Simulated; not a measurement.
# Preparing Li2Si2O5 (Ccc2) as a host crystal, part 3 of 3

Aim: the runs on the perfect crystal Li2Si2O5 (Ccc2) that a defect calculation needs first.

Plane-wave PAW DFT, LDA; relaxation of the host's cell and atoms (the session's first sound run).

So far: The structure; Host cell relaxation; Primitive cell on a dense mesh; Self-consistent run; Defect free supercell relaxed from its symmetric sites.

### 6. Defect free supercell relaxed from displaced atoms

This step: plane-wave PAW DFT, LDA; relaxation of the defect-free supercell from random displacements, a test of the host's stability.

pristine.rattled/input.yaml

```yaml
crystal:
  lattice:
    - [0.0, 0.0, 9.4501127542]
    - [-11.4688071595, 0.0, 0.0]
    - [2.8672017899, -7.2513200368, 0.0]
  atoms:
    - { symbol: Li, position: [0.2022969629, 0.0473359356, 0.886336989] }
    - { symbol: Li, position: [0.4522969629, 0.1041674411, 0.113663011] }
    - { symbol: Li, position: [0.4522969629, 0.3958325589, 0.886336989] }
    - { symbol: Li, position: [0.2022969629, 0.4526640644, 0.113663011] }
    - { symbol: Si, position: [0.4527658838, 0.0980383698, 0.7057411357] }
    - { symbol: Si, position: [0.4527658838, 0.4019616302, 0.2942588643] }
    - { symbol: Si, position: [0.2027658837, 0.2548321981, 0.7057411357] }
    - { symbol: Si, position: [0.2027658837, 0.2451678019, 0.2942588643] }
    - { symbol: O, position: [0.2522161072, 0.3815550008, 0.8595060241] }
    - { symbol: O, position: [0.0022161072, 0.4518019888, 0.1404939759] }
    - { symbol: O, position: [0.2328221634, 0.25, 0.5] }
    - { symbol: O, position: [0.2522161072, 0.1184449992, 0.1404939759] }
    - { symbol: O, position: [0.4828221634, 0.0, 0.5] }
    - { symbol: O, position: [0.0331436344, 0.2693377124, 0.2726119589] }
    - { symbol: O, position: [0.2831436344, 0.133031733, 0.7273880411] }
    - { symbol: O, position: [0.2831436344, 0.366968267, 0.2726119589] }
    - { symbol: O, position: [0.0331436344, 0.2306622876, 0.7273880411] }
    - { symbol: O, position: [0.0022161072, 0.0481980112, 0.8595060241] }
    - { symbol: Li, position: [0.2022969629, 0.5473359356, 0.886336989] }
    - { symbol: Li, position: [0.4522969629, 0.6041674411, 0.113663011] }
    - { symbol: Li, position: [0.4522969629, 0.8958325589, 0.886336989] }
    - { symbol: Li, position: [0.2022969629, 0.9526640644, 0.113663011] }
    - { symbol: Si, position: [0.4527658838, 0.5980383698, 0.7057411357] }
    - { symbol: Si, position: [0.4527658838, 0.9019616302, 0.2942588643] }
    - { symbol: Si, position: [0.2027658837, 0.7548321981, 0.7057411357] }
    - { symbol: Si, position: [0.2027658837, 0.7451678019, 0.2942588643] }
    - { symbol: O, position: [0.2522161072, 0.8815550008, 0.8595060241] }
    - { symbol: O, position: [0.0022161072, 0.9518019888, 0.1404939759] }
    - { symbol: O, position: [0.2328221634, 0.75, 0.5] }
    - { symbol: O, position: [0.2522161072, 0.6184449992, 0.1404939759] }
    - { symbol: O, position: [0.4828221634, 0.5, 0.5] }
    - { symbol: O, position: [0.0331436344, 0.7693377124, 0.2726119589] }
    - { symbol: O, position: [0.2831436344, 0.633031733, 0.7273880411] }
    - { symbol: O, position: [0.2831436344, 0.866968267, 0.2726119589] }
    - { symbol: O, position: [0.0331436344, 0.7306622876, 0.7273880411] }
    - { symbol: O, position: [0.0022161072, 0.5481980112, 0.8595060241] }
    - { symbol: Li, position: [0.7022969629, 0.0473359356, 0.886336989] }
    - { symbol: Li, position: [0.9522969629, 0.1041674411, 0.113663011] }
    - { symbol: Li, position: [0.9522969629, 0.3958325589, 0.886336989] }
    - { symbol: Li, position: [0.7022969629, 0.4526640644, 0.113663011] }
    - { symbol: Si, position: [0.9527658838, 0.0980383698, 0.7057411357] }
    - { symbol: Si, position: [0.9527658838, 0.4019616302, 0.2942588643] }
    - { symbol: Si, position: [0.7027658837, 0.2548321981, 0.7057411357] }
    - { symbol: Si, position: [0.7027658837, 0.2451678019, 0.2942588643] }
    - { symbol: O, position: [0.7522161072, 0.3815550008, 0.8595060241] }
    - { symbol: O, position: [0.5022161072, 0.4518019888, 0.1404939759] }
    - { symbol: O, position: [0.7328221635, 0.25, 0.5] }
    - { symbol: O, position: [0.7522161072, 0.1184449992, 0.1404939759] }
    - { symbol: O, position: [0.9828221634, 0.0, 0.5] }
    - { symbol: O, position: [0.5331436344, 0.2693377124, 0.2726119589] }
    - { symbol: O, position: [0.7831436344, 0.133031733, 0.7273880411] }
    - { symbol: O, position: [0.7831436344, 0.366968267, 0.2726119589] }
    - { symbol: O, position: [0.5331436344, 0.2306622876, 0.7273880411] }
    - { symbol: O, position: [0.5022161072, 0.0481980112, 0.8595060241] }
    - { symbol: Li, position: [0.7022969629, 0.5473359356, 0.886336989] }
    - { symbol: Li, position: [0.9522969629, 0.6041674411, 0.113663011] }
    - { symbol: Li, position: [0.9522969629, 0.8958325589, 0.886336989] }
    - { symbol: Li, position: [0.7022969629, 0.9526640644, 0.113663011] }
    - { symbol: Si, position: [0.9527658838, 0.5980383698, 0.7057411357] }
    - { symbol: Si, position: [0.9527658838, 0.9019616302, 0.2942588643] }
    - { symbol: Si, position: [0.7027658837, 0.7548321981, 0.7057411357] }
    - { symbol: Si, position: [0.7027658837, 0.7451678019, 0.2942588643] }
    - { symbol: O, position: [0.7522161072, 0.8815550008, 0.8595060241] }
    - { symbol: O, position: [0.5022161072, 0.9518019888, 0.1404939759] }
    - { symbol: O, position: [0.7328221635, 0.75, 0.5] }
    - { symbol: O, position: [0.7522161072, 0.6184449992, 0.1404939759] }
    - { symbol: O, position: [0.9828221634, 0.5, 0.5] }
    - { symbol: O, position: [0.5331436344, 0.7693377124, 0.2726119589] }
    - { symbol: O, position: [0.7831436344, 0.633031733, 0.7273880411] }
    - { symbol: O, position: [0.7831436344, 0.866968267, 0.2726119589] }
    - { symbol: O, position: [0.5331436344, 0.7306622876, 0.7273880411] }
    - { symbol: O, position: [0.5022161072, 0.5481980112, 0.8595060241] }
basis:
  ecutwfc: 420
  xc_grid: 2
hamiltonian:
  xc: lda
kpoints:
  mp_grid: { grid: [1, 1, 1] }
scf:
  occupations: { method: fermi_dirac, width: 0.01 }
  max_iter: 80
output:
  forces: true
relax:
  f_tol: 0.01
  max_steps: 120
  random_displacement: { amplitude: 0.08, seed: 57 }
checkpoint:
  write: "../pristine.rattled.run"
  compress: false
  write_wavefunctions: false
  write_every: 100000
```

On the command line:

```console
$ dft run input.yaml --threads 4 --pin off --max-ram 7536MiB --backend cpu --events-out ev --progress --plain --runs-dir out
```

Numbers of over 12 decimals in the logs are rounded to 6 here.

What it wrote:

```text
[...]
Crystal: 72 atoms, lattice volume = 785.909 Å³
Basis set: ecut = 420 eV, 15371 PW (Γ), exchange–correlation on 128×160×108 points (8 copies of the dense FFT grid, shifted against one another)
Bands: 248, of which v1, the nominal top of the filled ones, is band 176 counted from 1 (175 counted from 0)
Symmetry: 1 space group operations
k-points: 1
[...]
SCF iter   1: F=—  HF=-35265.048896 eV  |F-HF|=—  |Δ(HF+E_count)|=         —  Δρ=1.41e-2  dr2=1.38e0  ethr=1.77e-3  ⟨swp⟩=6.0  Hψ=1107  notcnv=0  defer=34
[...]
SCF iter   8: F=-35264.570415 eV  HF=-35264.570415 eV  |F-HF|=4.45e-9  |Δ(HF+E_count)|=   1.07e-6  Δρ=5.47e-6  dr2=2.43e-7  ethr=7.10e-10  ⟨swp⟩=2.0  Hψ=735  notcnv=0
SCF 1 converged in 8 iterations: F = -35264.570415 eV  dr2 = 2.43e-7
[...]
relax step   1: F+E_penalty+E_count = -35264.57041511 eV  Δ(F+E_penalty+E_count) = +0.000e0 eV  max|allowed force component| = 7.642e0 eV/Å  Δτ_max = 0.0000 Å  (8 SCF iters, dr2 threshold 2.50e-6 eV, accepted)
[...]
relax step   2: F+E_penalty+E_count = -35267.51453877 eV  Δ(F+E_penalty+E_count) = -2.944e0 eV  max|allowed force component| = 4.193e0 eV/Å  Δτ_max = 0.0537 Å  (6 SCF iters, dr2 threshold 1.00e-4 eV, accepted)
relax step   3: F+E_penalty+E_count = -35269.64170142 eV  Δ(F+E_penalty+E_count) = -2.127e0 eV  max|allowed force component| = 1.358e-1 eV/Å  Δτ_max = 0.0910 Å  (7 SCF iters, dr2 threshold 1.00e-4 eV, accepted)
relax step   4: F+E_penalty+E_count = -35269.66808832 eV  Δ(F+E_penalty+E_count) = -2.639e-2 eV  max|allowed force component| = 5.787e-2 eV/Å  Δτ_max = 0.0433 Å  (7 SCF iters, dr2 threshold 1.15e-6 eV, accepted)
relax step   5: F+E_penalty+E_count = -35269.56813455 eV  Δ(F+E_penalty+E_count) = +9.995e-2 eV  max|allowed force component| = 2.404e-1 eV/Å  Δτ_max = 0.0710 Å  (8 SCF iters, dr2 threshold 2.09e-7 eV, rejected (line search))
relax step   6: F+E_penalty+E_count = -35269.66920744 eV  Δ(F+E_penalty+E_count) = -1.119e-3 eV  max|allowed force component| = 1.385e-2 eV/Å  Δτ_max = 0.0097 Å  (9 SCF iters, accepted)
SCF iter   1: F=—  HF=-35269.668742 eV  |F-HF|=—  |Δ(HF+E_count)|=         —  Δρ=3.49e-4  dr2=6.81e-4  ethr=1.71e-6  ⟨swp⟩=3.0  Hψ=464  notcnv=0  defer=66
[...]
SCF iter   6: F=-35269.669414 eV  HF=-35269.669414 eV  |F-HF|=7.69e-9  |Δ(HF+E_count)|=   5.54e-8  Δρ=2.29e-6  dr2=2.54e-8  ethr=2.84e-11  ⟨swp⟩=4.0  Hψ=708  notcnv=0
SCF 7 converged in 6 iterations: F = -35269.669414 eV  dr2 = 2.54e-8
relax step   7: F+E_penalty+E_count = -35269.66941378 eV  Δ(F+E_penalty+E_count) = -2.063e-4 eV  max|allowed force component| = 7.847e-3 eV/Å  Δτ_max = 0.0083 Å  (6 SCF iters, accepted)
SCF converged after 6 iterations
Free energy (F): -35269.669414 eV
[...]
Internal energy: -35269.669414 eV  (E = F + TS)
E sigma→0 (E₀):  -35269.669414 eV
Fermi energy:    5.286976 eV
[...]
--- Forces (eV/Å), atoms counted from 1 ---
  atom   1  Li     0.00004653     0.00080313    -0.00055494
  atom   2  Li    -0.00135900    -0.00113616     0.00085260
  atom   3  Li     0.00111286     0.00355117     0.00020149
  atom   4  Li     0.00072673     0.00046727    -0.00042207
  atom   5  Si    -0.00336656    -0.00091525     0.00022639
  atom   6  Si     0.00784683    -0.00307742     0.00539874
  atom   7  Si    -0.00210726    -0.00005607    -0.00302344
  atom   8  Si     0.00416427    -0.00523475    -0.00642531
  atom   9  O     -0.00075560    -0.00277574     0.00212863
  atom  10  O     -0.00087169    -0.00020778    -0.00027128
  atom  11  O     -0.00144360     0.00362349     0.00448888
  atom  12  O     -0.00075030     0.00074160     0.00292697
  atom  13  O      0.00085928     0.00036041    -0.00041161
  atom  14  O     -0.00019257    -0.00086076     0.00203054
  atom  15  O      0.00168581     0.00031007     0.00080990
  atom  16  O     -0.00263555     0.00236379    -0.00052696
  atom  17  O      0.00404373     0.00048447    -0.00138418
  atom  18  O     -0.00036794     0.00011408    -0.00059462
  atom  19  Li    -0.00026802     0.00203726     0.00109931
  atom  20  Li     0.00059233     0.00074168    -0.00045814
  atom  21  Li     0.00020505     0.00118662     0.00200331
  atom  22  Li    -0.00041223     0.00093777    -0.00084870
  atom  23  Si    -0.00104173    -0.00096947     0.00175374
  atom  24  Si     0.00012114     0.00062474     0.00245945
  atom  25  Si     0.00294541     0.00134663    -0.00082842
  atom  26  Si    -0.00126113    -0.00309701    -0.00460493
  atom  27  O      0.00032659    -0.00132925     0.00204594
  atom  28  O      0.00258197    -0.00176465    -0.00017632
  atom  29  O     -0.00067919     0.00171068     0.00124461
  atom  30  O     -0.00182663    -0.00179521     0.00070896
  atom  31  O     -0.00060519    -0.00043198    -0.00204716
  atom  32  O      0.00280354     0.00081666     0.00204652
  atom  33  O     -0.00321310    -0.00085815    -0.00282087
  atom  34  O      0.00094730     0.00075220    -0.00096032
  atom  35  O      0.00107221     0.00013781     0.00047400
  atom  36  O     -0.00178357    -0.00076083    -0.00024982
  atom  37  Li     0.00131089    -0.00175070     0.00046420
  atom  38  Li     0.00100458     0.00038282    -0.00161042
  atom  39  Li    -0.00085939     0.00013926    -0.00018190
  atom  40  Li     0.00089254    -0.00006610     0.00066400
[...]
atom  61  Si    -0.00263857    -0.00009405    -0.00186408
  atom  62  Si    -0.00107263    -0.00103224     0.00141790
  atom  63  O      0.00302487     0.00123405     0.00080201
  atom  64  O      0.00098807    -0.00173751    -0.00198255
  atom  65  O      0.00037474    -0.00020286     0.00223865
  atom  66  O     -0.00084727     0.00109461    -0.00050346
  atom  67  O     -0.00030908    -0.00166246    -0.00085387
  atom  68  O     -0.00154242     0.00112853    -0.00118501
  atom  69  O      0.00005906     0.00007869    -0.00189931
  atom  70  O      0.00096089    -0.00059923    -0.00093120
  atom  71  O      0.00139797     0.00002409    -0.00049343
  atom  72  O      0.00051708     0.00071928     0.00086092
  max |Σ_I F_I| component: 5.39e-5 eV/Å
--- Relaxed structure (7 steps of the walk, 6 accepted, 0 SCFs on fresh bases) ---
  F+E_penalty+E_count = -35269.66941378 eV   max|allowed force component| = 7.847e-3 eV/Å
  atoms:
    - { symbol: Li, position: [0.203112, 0.048117, 0.887239] }
    - { symbol: Li, position: [0.453079, 0.104215, 0.114634] }
    - { symbol: Li, position: [0.453022, 0.396290, 0.886195] }
    - { symbol: Li, position: [0.203098, 0.452394, 0.113562] }
    - { symbol: Si, position: [0.453523, 0.098638, 0.706182] }
    - { symbol: Si, position: [0.453524, 0.401895, 0.294588] }
    - { symbol: Si, position: [0.203641, 0.255233, 0.705991] }
    - { symbol: Si, position: [0.203679, 0.245255, 0.294751] }
    - { symbol: O, position: [0.252845, 0.382120, 0.859544] }
    - { symbol: O, position: [0.003184, 0.450669, 0.139875] }
    - { symbol: O, position: [0.234302, 0.250221, 0.500372] }
    - { symbol: O, position: [0.252886, 0.118367, 0.141200] }
    - { symbol: O, position: [0.482597, 0.000197, 0.500412] }
    - { symbol: O, position: [0.033985, 0.269501, 0.274060] }
    - { symbol: O, position: [0.283918, 0.133585, 0.728184] }
    - { symbol: O, position: [0.283928, 0.366949, 0.272677] }
    - { symbol: O, position: [0.033952, 0.230996, 0.726670] }
    - { symbol: O, position: [0.003197, 0.049847, 0.860940] }
    - { symbol: Li, position: [0.203082, 0.548065, 0.887198] }
    - { symbol: Li, position: [0.453105, 0.604195, 0.114573] }
    - { symbol: Li, position: [0.452998, 0.896328, 0.886261] }
    - { symbol: Li, position: [0.203091, 0.952439, 0.113648] }
    - { symbol: Si, position: [0.453520, 0.598677, 0.706177] }
    - { symbol: Si, position: [0.453533, 0.901829, 0.294589] }
    - { symbol: Si, position: [0.203652, 0.755281, 0.706015] }
    - { symbol: Si, position: [0.203700, 0.745191, 0.294722] }
    - { symbol: O, position: [0.252842, 0.882168, 0.859585] }
    - { symbol: O, position: [0.003157, 0.950750, 0.140032] }
    - { symbol: O, position: [0.234377, 0.750238, 0.500377] }
    - { symbol: O, position: [0.252917, 0.618302, 0.141170] }
    - { symbol: O, position: [0.482668, 0.500378, 0.500319] }
    - { symbol: O, position: [0.034008, 0.769451, 0.274017] }
    - { symbol: O, position: [0.283916, 0.633595, 0.728171] }
    - { symbol: O, position: [0.283938, 0.866873, 0.272550] }
    - { symbol: O, position: [0.033964, 0.731044, 0.726726] }
    - { symbol: O, position: [0.003184, 0.549762, 0.860779] }
    - { symbol: Li, position: [0.703082, 0.048122, 0.887173] }
    - { symbol: Li, position: [0.953055, 0.104271, 0.114650] }
    - { symbol: Li, position: [0.953072, 0.396237, 0.886140] }
    - { symbol: Li, position: [0.703125, 0.452370, 0.113543] }
    - { symbol: Si, position: [0.953500, 0.098619, 0.706225] }
    - { symbol: Si, position: [0.953514, 0.401868, 0.294572] }
    - { symbol: Si, position: [0.703678, 0.255257, 0.705984] }
    - { symbol: Si, position: [0.703650, 0.245242, 0.294790] }
    - { symbol: O, position: [0.752883, 0.382148, 0.859533] }
    - { symbol: O, position: [0.503217, 0.450586, 0.139793] }
    - { symbol: O, position: [0.734540, 0.250207, 0.500362] }
    - { symbol: O, position: [0.752819, 0.118375, 0.141153] }
    - { symbol: O, position: [0.982601, 0.000154, 0.500487] }
    - { symbol: O, position: [0.533956, 0.269526, 0.274275] }
    - { symbol: O, position: [0.783905, 0.133587, 0.728212] }
    - { symbol: O, position: [0.783916, 0.366901, 0.272591] }
    - { symbol: O, position: [0.533975, 0.230999, 0.726536] }
    - { symbol: O, position: [0.503187, 0.049875, 0.860924] }
    - { symbol: Li, position: [0.703084, 0.548073, 0.887241] }
    - { symbol: Li, position: [0.953060, 0.604188, 0.114515] }
    - { symbol: Li, position: [0.953080, 0.896322, 0.886229] }
    - { symbol: Li, position: [0.703153, 0.952414, 0.113591] }
    - { symbol: Si, position: [0.953499, 0.598664, 0.706191] }
    - { symbol: Si, position: [0.953520, 0.901824, 0.294625] }
    - { symbol: Si, position: [0.703664, 0.755303, 0.706078] }
    - { symbol: Si, position: [0.703658, 0.745196, 0.294785] }
    - { symbol: O, position: [0.752901, 0.882206, 0.859586] }
    - { symbol: O, position: [0.503224, 0.950682, 0.139949] }
    - { symbol: O, position: [0.734348, 0.750241, 0.500423] }
    - { symbol: O, position: [0.752886, 0.618310, 0.141242] }
    - { symbol: O, position: [0.982571, 0.500311, 0.500347] }
    - { symbol: O, position: [0.533975, 0.769443, 0.274093] }
    - { symbol: O, position: [0.783914, 0.633640, 0.728286] }
    - { symbol: O, position: [0.783925, 0.866855, 0.272571] }
    - { symbol: O, position: [0.533973, 0.731082, 0.726804] }
    - { symbol: O, position: [0.503160, 0.549795, 0.860806] }
```

The job ended after 22 s (4 threads of Intel Xeon Platinum 8488C (Sapphire Rapids), shared host; peak memory 0.91 GiB; 73 s of CPU time).

Relaxation path:

| step | energy less that of the first step (eV) | largest force component (eV/Å) |
| --- | --- | --- |
| 1 | 0.0000 | 7.6420 |
| 2 | -2.9441 | 4.1926 |
| 3 | -5.0713 | 0.1358 |
| 4 | -5.0977 | 0.0579 |
| 5 | -4.9977 | 0.2404 |
| 6 | -5.0988 | 0.0138 |
| 7 | -5.0990 | 0.0078 |

Relaxation step 5 was tried and not accepted.

The atoms that moved most (Å, from the sites as typed, ahead of the random displacement, the mean shift of all atoms taken out):

```
atom      dx      dy     dz  length
 O46   0.014   0.008  0.002   0.016
 O54  -0.013  -0.007  0.002   0.015
 O18  -0.013  -0.008  0.002   0.015
 O10   0.013   0.007  0.002   0.015
 O64   0.013   0.007  0.002   0.015
 O72  -0.013  -0.007  0.001   0.015
 O36  -0.013  -0.006  0.002   0.014
 O28   0.012   0.006  0.001   0.014
```

The relaxation ends 71 meV an atom lower than the displaced start, with a largest force component of 0.0078 eV/Å.

### 7. What came out

```yaml
primitive_cell_vectors_lengths: 7.798, 7.798, 4.725 Å
supercell_relaxed_in_its_symmetry_less_the_displaced_and_relaxed_one: 0.000 eV
energy_an_atom_at_the_zone_centre_alone_less_that_on_the_dense_mesh: 0.002 eV
```

Step 2: From the first step to the last the energy fell by 0.043 eV, across changes of basis, and the largest move was 0.026 Å (O17 and 3 other atoms alike). Step 5: First to last step the energy falls by 0.004 eV; the largest move, 0.015 Å, is that of O64 and 7 other atoms alike. Step 6: The energy fell by 5.099 eV from the randomly displaced start; against the sites as typed, O46 ends farthest off, by 0.02 Å, once the mean shift is taken out. The displaced cell ends within 0.01 eV of the symmetric one relaxed in its symmetry, so no lower structure shows in this supercell. All at zero temperature.

[Logs are printed without paths, hosts, clocks, repeated set-up lines and the standing remarks that a program may print on its own settings, such as how far it seeks lower states.]

[Hosts, paths, dates, database ids (printed as entryN), source tags and the programs' standing remarks are cut or masked in the printed files.]

[Runs of the host that timed out are not shown.]

[For some hosts the program warned that the k-mesh of the response run may be too coarse for force constants and the static dielectric constant; such warnings are not always shown.]
